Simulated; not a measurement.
# Li2PbSiS4: valence-band photoemission, part 2 of 3

Aim: the valence spectrum of Li2PbSiS4 from He I to hard X-rays, and which orbitals make each feature.

DFT, r2SCAN, plane-wave PAW, default files, scalar-relativistic (the session's first sound run).

So far: The structure; Self-consistent run, DOS and bands.

### Step 2. Self-consistent run, DOS and bands (continued)

The intensity has structure finer than the step of the table below, so its rows give means over 1 eV, whole bins alone (the curve runs from -18.4 to 1.41 eV). Peaks (eV: height): S K-beta -1.0: 99.9; S K-beta, E along x -1.0: 94.8; S K-beta, E along y -1.0: 94.8; S K-beta, E along z -1.0: 110; S L2,3 -13.8: 26.7, -12.2: 98.9.

Shapes are the site's partial DOS without matrix elements, which overweights lines from ligand s bands. Table of intensity by emission energy less the core level's binding energy, zero at the valence-band maximum; means over each step; 7 of 10 lines; values in % of the unpolarised maximum:

```
emission energy less the core level's binding energy (eV)  S K-beta  S K-beta, E along x  S K-beta, E along y  S K-beta, E along z  S L2,3  Si K-beta  Si K-beta, E along x
                                                      -17     0.362                0.359                0.359                0.369   0.691       1.15                  1.09
                                                      -16     0.354                0.358                0.358                0.346   0.849       1.53                  1.49
                                                      -15     0.519                0.536                0.536                0.485    2.18       2.65                  2.60
                                                      -14      1.35                 1.42                 1.42                 1.22    16.6       6.52                  6.29
                                                      -13      1.08                 1.11                 1.11                 1.01    20.1       29.6                  28.2
                                                      -12     0.929                0.940                0.940                0.906    63.7       68.8                  70.5
                                                      -11     0.781                0.791                0.791                0.761    6.08       14.6                  14.9
                                                      -10      1.01                 1.02                 1.02                0.985    1.57       4.57                  4.62
                                                       -9      1.80                 1.81                 1.81                 1.77   0.813       2.84                  2.77
                                                       -8      5.73                 5.66                 5.66                 5.87    1.60       3.86                  3.14
                                                       -7      8.04                 8.19                 8.19                 7.75    2.31       4.29                  3.93
                                                       -6      11.9                 12.3                 12.3                 11.1    6.20       6.71                  7.00
                                                       -5      14.6                 14.9                 14.9                 14.2   0.996       25.7                  24.9
                                                       -4      41.5                 41.2                 41.2                 42.1    3.33       91.5                  97.6
                                                       -3      51.2                 53.7                 53.7                 46.2    2.32       53.1                  50.7
                                                       -2      79.0                 83.5                 83.5                 69.9    1.91       20.0                  19.1
                                                       -1      92.2                 89.2                 89.2                 98.2    1.11       11.1                  10.1
                                                        0      33.9                 32.1                 32.1                 37.5   0.220       3.48                  3.11
```

Shapes are the site's partial DOS without matrix elements, which overweights lines from ligand s bands. Emission peaks, by row:

```
                line  energy (eV)  height (%)
            S K-beta       -7.612       8.026
            S K-beta       -6.262       14.15
            S K-beta      -0.9617         100
 S K-beta, E along x       -7.612       7.832
 S K-beta, E along x       -6.262       14.76
 S K-beta, E along x       -1.762       93.46
 S K-beta, E along x       -1.012       94.93
 S K-beta, E along y       -7.612       7.832
 S K-beta, E along y       -6.262       14.76
 S K-beta, E along y       -1.762       93.46
 S K-beta, E along y       -1.012       94.93
 S K-beta, E along z       -7.612       8.413
 S K-beta, E along z       -6.262       12.93
 S K-beta, E along z       -3.862       45.95
 S K-beta, E along z      -0.9617       110.5
              S L2,3       -13.76       27.11
              S L2,3       -12.16         100
              S L2,3       -6.312       11.34
           Si K-beta       -12.16       90.04
           Si K-beta       -7.612       5.073
           Si K-beta       -4.012         100
Si K-beta, E along x       -12.16       93.23
Si K-beta, E along x       -3.962       109.7
Si K-beta, E along y       -12.16       93.23
Si K-beta, E along y       -3.962       109.7
Si K-beta, E along z       -12.26       85.38
Si K-beta, E along z       -7.612       7.638
Si K-beta, E along z       -4.212       84.83
Si K-beta, E along z       -3.362       83.29
             Si L2,3       -13.76       94.34
             Si L2,3       -12.26        5.98
             Si L2,3       -7.712       25.78
             Si L2,3       -6.362         100
```

Valence density in the ac plane of the conventional cell at fractional y = 0.000, with atoms of Pb and Si and Li within 0.2 Å of it. It is the smooth field of the valence electrons, not physical close to the nuclei.

Values in units of 1e0 e/Å³, 11 rows by 16 columns, each cell a mean:
```
0.2 0.3 0.3 0.2 0.1 0.1 0.0 0.0 0.0 0.0 0.0 0.1 0.2 0.3 0.4 0.3
0.2 0.3 0.3 0.3 0.2 0.1 0.1 0.2 0.2 0.1 0.1 0.1 0.2 0.3 0.3 0.3
0.1 0.1 0.1 0.2 0.1 0.1 0.3 3.4 5.4 0.9 0.1 0.1 0.2 0.2 0.1 0.1
0.2 0.2 0.1 0.1 0.1 0.0 0.1 0.6 1.0 0.2 0.0 0.1 0.1 0.1 0.1 0.2
3.2 1.7 0.4 0.1 0.0 0.0 0.0 0.0 0.0 0.0 0.0 0.0 0.1 0.3 1.1 2.7
7.9 3.9 0.9 0.2 0.0 0.0 0.0 0.0 0.0 0.0 0.0 0.0 0.1 0.4 2.4 6.5
1.9 1.0 0.3 0.1 0.0 0.0 0.0 0.0 0.0 0.0 0.0 0.0 0.1 0.2 0.7 1.6
0.1 0.1 0.1 0.1 0.1 0.1 0.1 1.5 2.3 0.4 0.1 0.1 0.1 0.1 0.1 0.1
0.1 0.1 0.2 0.2 0.2 0.1 0.2 2.7 4.2 0.7 0.1 0.1 0.2 0.2 0.2 0.1
0.3 0.3 0.3 0.3 0.2 0.1 0.1 0.0 0.1 0.0 0.1 0.1 0.2 0.3 0.3 0.3
0.2 0.3 0.3 0.2 0.1 0.1 0.0 0.0 0.0 0.0 0.0 0.1 0.2 0.3 0.4 0.2
```
Columns run along a (6.5 Å), rows up along c (7.7 Å), edges of the conventional cell, whose origin can differ from the input's. Atoms in or near the plane, at fractional coordinates: Pb at (0.00, 0.50), Si at (0.00, 0.00), Li at (0.50, 0.25), Li at (0.50, 0.75).

ELF in the ac plane of the conventional cell at fractional y = 0.000, with atoms of Pb and Si and Li within 0.2 Å of it. It is the smooth field of the valence electrons, not physical close to the nuclei.

Ten even steps from '_' (0.01) to '@' (0.97), each cell a mean:
```
::--++==::..____________....--====::
--++**++==--::..______::--==++****==
==++******++==..______::++********==
::--++******--__--==__..++****++==--
..::==++++==....%%@@==__--++++==--..
__..::----::__..%%@@++__..::--::..__
..........______--==..______........
----::..______________________..----
------::____________________..--==--
__::==--..__________________::==--__
__..==--..__________________::==::__
..::==--..__________________::----..
--==--..____________________..::--==
--::..____________..__________..::::
............__..**%%--____..........
__..--====--__::@@@@++__::--==--::__
..::==****++::__**%%--..==****++--..
--==********==____..__::++******++--
==******++++--..______::==++++****++
::==**++--::..________..::::==++++--
--::==--..________________..::==--::
```
Columns run along a (6.5 Å), rows up along c (7.7 Å), edges of the conventional cell, whose origin can differ from the input's. Atoms in or near the plane, at fractional coordinates: Pb at (0.00, 0.50), Si at (0.00, 0.00), Li at (0.50, 0.25), Li at (0.50, 0.75).

Electrostatic potential energy in the ac plane of the conventional cell at fractional y = 0.000, with atoms of Pb and Si and Li within 0.2 Å of it. With pseudopotentials it is smooth inside the atoms' cores, unlike the true potential.

Ten even steps from '0' (-37 eV) to '9' (10 eV), each cell a mean:
```
005899999999999720
247999999999999862
788999998899999987
999999986579999999
999999963158999999
999999962148999999
899999986579999998
568999998899999875
015899999999999730
202799999999998501
411799999999998402
103899999999998610
237899999999999852
789999998789999987
999999974368999999
999999962148999999
999999974368999999
889999997789999998
568999999999999875
026899999999999840
005899999999999710
```
Columns run along a (6.5 Å; values clipped at the 3rd and 97th percentile), rows up along c (7.7 Å), edges of the conventional cell, whose origin can differ from the input's. Atoms in or near the plane, at fractional coordinates: Pb at (0.00, 0.50), Si at (0.00, 0.00), Li at (0.50, 0.25), Li at (0.50, 0.75).

Recipe: projected DOS times atomic cross section and asymmetry factor (unpolarised light, 90° from the beam), occupied states only, Fermi edge at 77 K, a Lorentzian width of 0.1 eV growing by 0.03 eV per eV of binding energy, and a resolution of 0.6 eV. Curves are cut 10 eV under the photon energy, above any shell that the free atom's threshold puts out of reach, or at the lower edge of the window: 18.4 eV at 60 eV, 18.4 eV at 100 eV, 18.4 eV at 1486.7 eV and 18.4 eV at 9251.7 eV. A star in tables and legends marks shells that hold the states left over by the projection (0.9 % of the filled ones), a stand-in for orbitals that the files don't project on. Matrix elements of the solid and inelastic losses aren't modelled, nor non-dipole terms, which matter above 3 keV.

Share of each shell in the spectrum's area (%), by photon energy:

```
shell  60 eV  100 eV  1486.7 eV  9251.7 eV
Pb 6s    0.1     0.4        2.0        7.7
Pb 6p    0.3     0.2        0.8        2.5
Pb 5d   81.0    49.0       71.3       73.5
 S 3s    5.2    12.2       14.9       13.9
 S 3p   11.6    34.7        9.4        1.4
Si 3p    1.0     2.2        0.4        0.0
```

Cross sections used, in Mb an electron:

```
shell  60 eV  100 eV  1486.7 eV  9251.7 eV
Pb 6s  0.020   0.014     4.9e-4     2.0e-5
Pb 6p  0.053   0.014     2.8e-4     9.6e-6
Pb 5d    2.6    0.35     0.0037     4.3e-5
 S 3s   0.19    0.12     9.8e-4     1.0e-5
 S 3p   0.18    0.13     2.5e-4     5.0e-7
Si 3p   0.13   0.070     8.8e-5     1.4e-7
```

At this level the gap is 2.70 eV on the path.

### Step 3. With spin–orbit coupling

This step: DFT, r2SCAN, plane-wave PAW, default files, with spin-orbit coupling.

Spin–orbit coupling splits and shifts levels of heavy atoms, so the bands are solved again with spinors.

File input.yaml:

```yaml
crystal:
  lattice:
    - [-3.2309, 3.2309, 3.86665]
    - [3.2309, -3.2309, 3.86665]
    - [3.2309, 3.2309, -3.86665]
  atoms:
    - { symbol: Pb, position: [0.5, 0.5, 0.0] }
    - { symbol: S, position: [0.03401, 0.65219, 0.0] }
    - { symbol: S, position: [0.96599, 0.96599, 0.61818] }
    - { symbol: S, position: [0.65219, 0.03401, 0.0] }
    - { symbol: S, position: [0.34781, 0.34781, 0.38182] }
    - { symbol: Si, position: [0.0, 0.0, 0.0] }
    - { symbol: Li, position: [0.25, 0.75, 0.5] }
    - { symbol: Li, position: [0.75, 0.25, 0.5] }
kpoints:
  mp_grid: { grid: [6, 6, 6] }
  band_path:
    path:
      - [[0.0, 0.0, 0.0], [0.0, 0.0, 0.5], [0.25, 0.25, 0.25], [0.0, 0.5, 0.0], [0.0, 0.0, 0.0], [0.5, 0.5, -0.5], [0.424549, 0.575451, -0.424549]]
      - [[-0.424549, 0.424549, 0.424549], [0.0, 0.0, 0.0]]
      - [[0.0, 0.0, 0.5], [-0.349098, 0.349098, 0.5]]
      - [[0.5, 0.5, -0.349098], [0.5, 0.5, -0.5]]
    npoints: 10
scf:
  occupations: { method: fermi_dirac, width: 0.02 }
  n_extra_bands: 40
hamiltonian:
  xc: r2scan
  pseudopotentials: { kind: paw_fr }
output:
  forces: true
  stress: true
  dos:
    projected: true
    de: 0.05
    e_range: [-36, 12]
    nscf_kmesh: { grid: [10, 10, 10] }
    method: { smearing: { sigma: 0.08, scheme: gaussian } }
  fatbands: true
magnetization:
  noncollinear: true
  spin_orbit: true
```

Command:

```
$ dft run input.yaml --threads 2 --pin off --max-ram 4096MiB --backend cpu --events-out ev --progress --plain --runs-dir out
```

Numbers of over 12 decimals in the logs are rounded to 6 here.

The program printed:

```text
scf.n_extra_bands = 40 over 48 filled bands (N_el = 48.0): the run solves 88 bands
Engine: dft, x86_64-unknown-linux-gnu
Pseudopotentials: kind: paw_fr
Pseudopotential: Pb, paw_fr, valence charge 14, recommended cutoff 500 eV (meta_gga), Pb.paw#standard-fr
Pseudopotential: S, paw_fr, valence charge 6, recommended cutoff 500 eV (meta_gga), S.paw#standard-fr
Pseudopotential: Si, paw_fr, valence charge 4, recommended cutoff 500 eV (meta_gga), Si.paw#standard-fr
Pseudopotential: Li, paw_fr, valence charge 3, recommended cutoff 500 eV (meta_gga), Li.paw#standard-fr
Functional definition: r2SCAN
  parameter k0 = 0.174
  parameter k1 = 0.065
  parameter a1 = 4.9479
  exchange = r2scan_x(k0 = k0, k1 = k1, a1 = a1)
  correlation = r2scan_c
non-collinear run that drives no moment, with spin-orbit: no starting moment large enough to seed its density (crystal.atoms[].spin), no starting occupations that ask for one, no magnetisation constraint and no magnetic field, so the semilocal B_xc is pinned to zero
Crystal: 8 atoms, lattice volume = 161.451 Å³
Basis set: ecut = 500 eV, 4083 PW (Γ), exchange–correlation on 180×180×180 points (64 copies of the dense FFT grid, shifted against one another)
Bands: 88, of which v1, the nominal top of the filled ones, is band 48 counted from 1 (47 counted from 0)
Symmetry: 8 space group operations + 8 with time reversal
Magnetic group: BNS 121.328 (UNI 988), of the structure as read, at distance tolerance 5.4e-5 Å
k-points: 30 of 216 (time reversal used)
Projection manifold: j_resolved (fully-relativistic pseudo-atomic orbitals)
Non-local potential: Pb, projectors of the file, l = 0: 2, l = 1: 4, l = 2: 4, l = 3: 4
Non-local potential: S, projectors of the file, l = 0: 2, l = 1: 4, l = 2: 4
Non-local potential: Si, projectors of the file, l = 0: 2, l = 1: 4, l = 2: 4
Non-local potential: Li, projectors of the file, l = 0: 3, l = 1: 4, l = 2: 2
PAW form: soft (Blöchl's): semilocal exchange-correlation on the pseudo side does not see the compensation charge
PAW frozen core: Pb, regenerated for the run's functional (the file was generated under x = pbe(κ = 0.804, μ = 0.219515), c = pbe(β = 0.066725))
PAW frozen core: S, regenerated for the run's functional (the file was generated under x = pbe(κ = 0.804, μ = 0.219515), c = pbe(β = 0.066725))
PAW frozen core: Si, regenerated for the run's functional (the file was generated under x = pbe(κ = 0.804, μ = 0.219515), c = pbe(β = 0.066725))
PAW one-centre angular grid: Pb, 590 points (default); XC on 303 of its mesh's 2897 points in the sphere
PAW one-centre angular grid: S, 302 points (default); XC on 160 Gauss nodes
PAW one-centre angular grid: Si, 302 points (default); XC on 160 Gauss nodes
PAW one-centre angular grid: Li, 302 points (default); XC on 329 of its mesh's 2665 points in the sphere
Initial density: superposition of atomic densities (chi_scale 0.1, normalization cell, long waves kept (reshape's long-wave potential 0.00 eV rms))
Initial wavefunctions: pseudopotential atomic-orbital guess
Functional: x = r2scan, c = r2scan; τ floored in thin density (d = 2e-4 eV/Å³)
SCF iter   1: F=—  HF=-16567.822985 eV  |F-HF|=—  |Δ(HF+E_count)|=         —  Δρ=3.88e-2  dr2=3.71e0  dr2_τ=2.86e-2  dr2_m=0.00e0 (ungated)  ethr=3.10e-3  |M|=0.00e0 ∫|m|=0.00e0 μB  |m|>n=0.0e0 m-floor=0.0e0 τ_xc=0.0e0  β_m=0.30  ⟨swp⟩=6.9  Hψ=13973  notcnv=0  defer=648
preconditioner: auto → Resta (q_TF=auto, 2.229 Å⁻¹)  ε∞=2.6  [insulator: Δε(μ)=2.612 eV  Ē_g=15.465 eV  σ=0.020 eV  W_gap=1.00  n_scr=26 (ndim 8)  ℏωp=19.4 eV  f_vac=0.000  D(μ)=0.00/eV (n_scr^D=0)  ε∞_Penn≈2.6]
spin=Noncollinear: Resta preconditioning applied to the charge; magnetization (m_x, m_y, m_z) channels mix plain (no charge-response kernel on spin).
SCF iter   2: F=—  HF=-16567.431465 eV  |F-HF|=—  |Δ(HF+E_count)|=   3.92e-1  Δρ=2.72e-2  dr2=1.69e0  dr2_τ=3.32e-3  dr2_m=0.00e0 (ungated)  ethr=3.10e-3  |M|=0.00e0 ∫|m|=0.00e0 μB  |m|>n=0.0e0 m-floor=0.0e0 τ_xc=0.0e0  β_m=0.60  ⟨swp⟩=2.5  Hψ=3692  notcnv=0  defer=1017
SCF iter   3: F=—  HF=-16567.177089 eV  |F-HF|=—  |Δ(HF+E_count)|=   2.54e-1  Δρ=4.80e-3  dr2=4.69e-2  dr2_τ=6.09e-4  dr2_m=0.00e0 (ungated)  ethr=3.10e-3  |M|=0.00e0 ∫|m|=0.00e0 μB  |m|>n=0.0e0 m-floor=0.0e0 τ_xc=0.0e0  β_m=0.69  ⟨swp⟩=3.2  Hψ=2747  notcnv=0  defer=1017
SCF iter   4: F=—  HF=-16567.180207 eV  |F-HF|=—  |Δ(HF+E_count)|=   3.12e-3  Δρ=1.26e-3  dr2=2.89e-3  dr2_τ=3.64e-5  dr2_m=0.00e0 (ungated)  ethr=9.77e-5  |M|=0.00e0 ∫|m|=0.00e0 μB  |m|>n=0.0e0 m-floor=0.0e0 τ_xc=0.0e0  β_m=0.73  ⟨swp⟩=3.3  Hψ=4147  notcnv=0  defer=1024
SCF iter   5: F=—  HF=-16567.180918 eV  |F-HF|=—  |Δ(HF+E_count)|=   7.12e-4  Δρ=3.74e-4  dr2=2.15e-4  dr2_τ=2.17e-6  dr2_m=0.00e0 (ungated)  ethr=6.01e-6  |M|=0.00e0 ∫|m|=0.00e0 μB  |m|>n=0.0e0 m-floor=0.0e0 τ_xc=0.0e0  β_m=0.86  ⟨swp⟩=2.0  Hψ=2533  notcnv=0  defer=1024
SCF iter   6: F=—  HF=-16567.181061 eV  |F-HF|=—  |Δ(HF+E_count)|=   1.43e-4  Δρ=6.57e-5  dr2=9.08e-6  dr2_τ=1.00e-7  dr2_m=0.00e0 (ungated)  ethr=4.49e-7  |M|=0.00e0 ∫|m|=0.00e0 μB  |m|>n=0.0e0 m-floor=0.0e0 τ_xc=0.0e0  β_m=0.93  ⟨swp⟩=2.2  Hψ=2990  notcnv=0  defer=1024
SCF iter   7: F=—  HF=-16567.181043 eV  |F-HF|=—  |Δ(HF+E_count)|=   1.80e-5  Δρ=1.12e-5  dr2=2.33e-7  dr2_τ=2.15e-9  dr2_m=0.00e0 (ungated)  ethr=1.89e-8  |M|=0.00e0 ∫|m|=0.00e0 μB  |m|>n=0.0e0 m-floor=0.0e0 τ_xc=0.0e0  β_m=0.96  ⟨swp⟩=2.1  Hψ=2722  notcnv=0  defer=1024
SCF iter   8: F=-16567.181044 eV  HF=-16567.181044 eV  |F-HF|=1.28e-9  |Δ(HF+E_count)|=   1.01e-7  Δρ=2.22e-6  dr2=9.47e-9  dr2_τ=1.06e-10  dr2_m=0.00e0 (ungated)  ethr=2.08e-10  |M|=0.00e0 ∫|m|=0.00e0 μB  |m|>n=0.0e0 m-floor=0.0e0 τ_xc=0.0e0  ⟨swp⟩=15.3  Hψ=19090  notcnv=0
SCF 1 converged in 8 iterations: F = -16567.181044 eV  dr2 = 9.47e-9
[...]
NSCF: frozen V_eff on 94 k-points
NSCF: frozen V_eff on 102 k-points
```

Run time: 12 min. Hardware: 2 threads of AMD EPYC 7R43, shared host; peak memory 2.3 GiB.

The run was cut off at the time limit after its SCF cycle had converged; no result of it is taken.

[end of part 2 of 3]

[Logs are printed without paths, hosts, clocks, repeated set-up lines and the standing remarks that a program may print on its own settings, such as how far it seeks lower states.]

[Hosts, paths, dates, database ids (printed as entryN), source tags and the programs' standing remarks are cut or masked in the printed files.]

[Maps of the electrostatic potential energy from the program leave out the sawtooth potential of an applied field or a dipole correction, so their vacuum need not be flat; work functions include it.]

[Peak lists hold at most the 14 tallest peaks of each spectrum; further lines can be left out.]
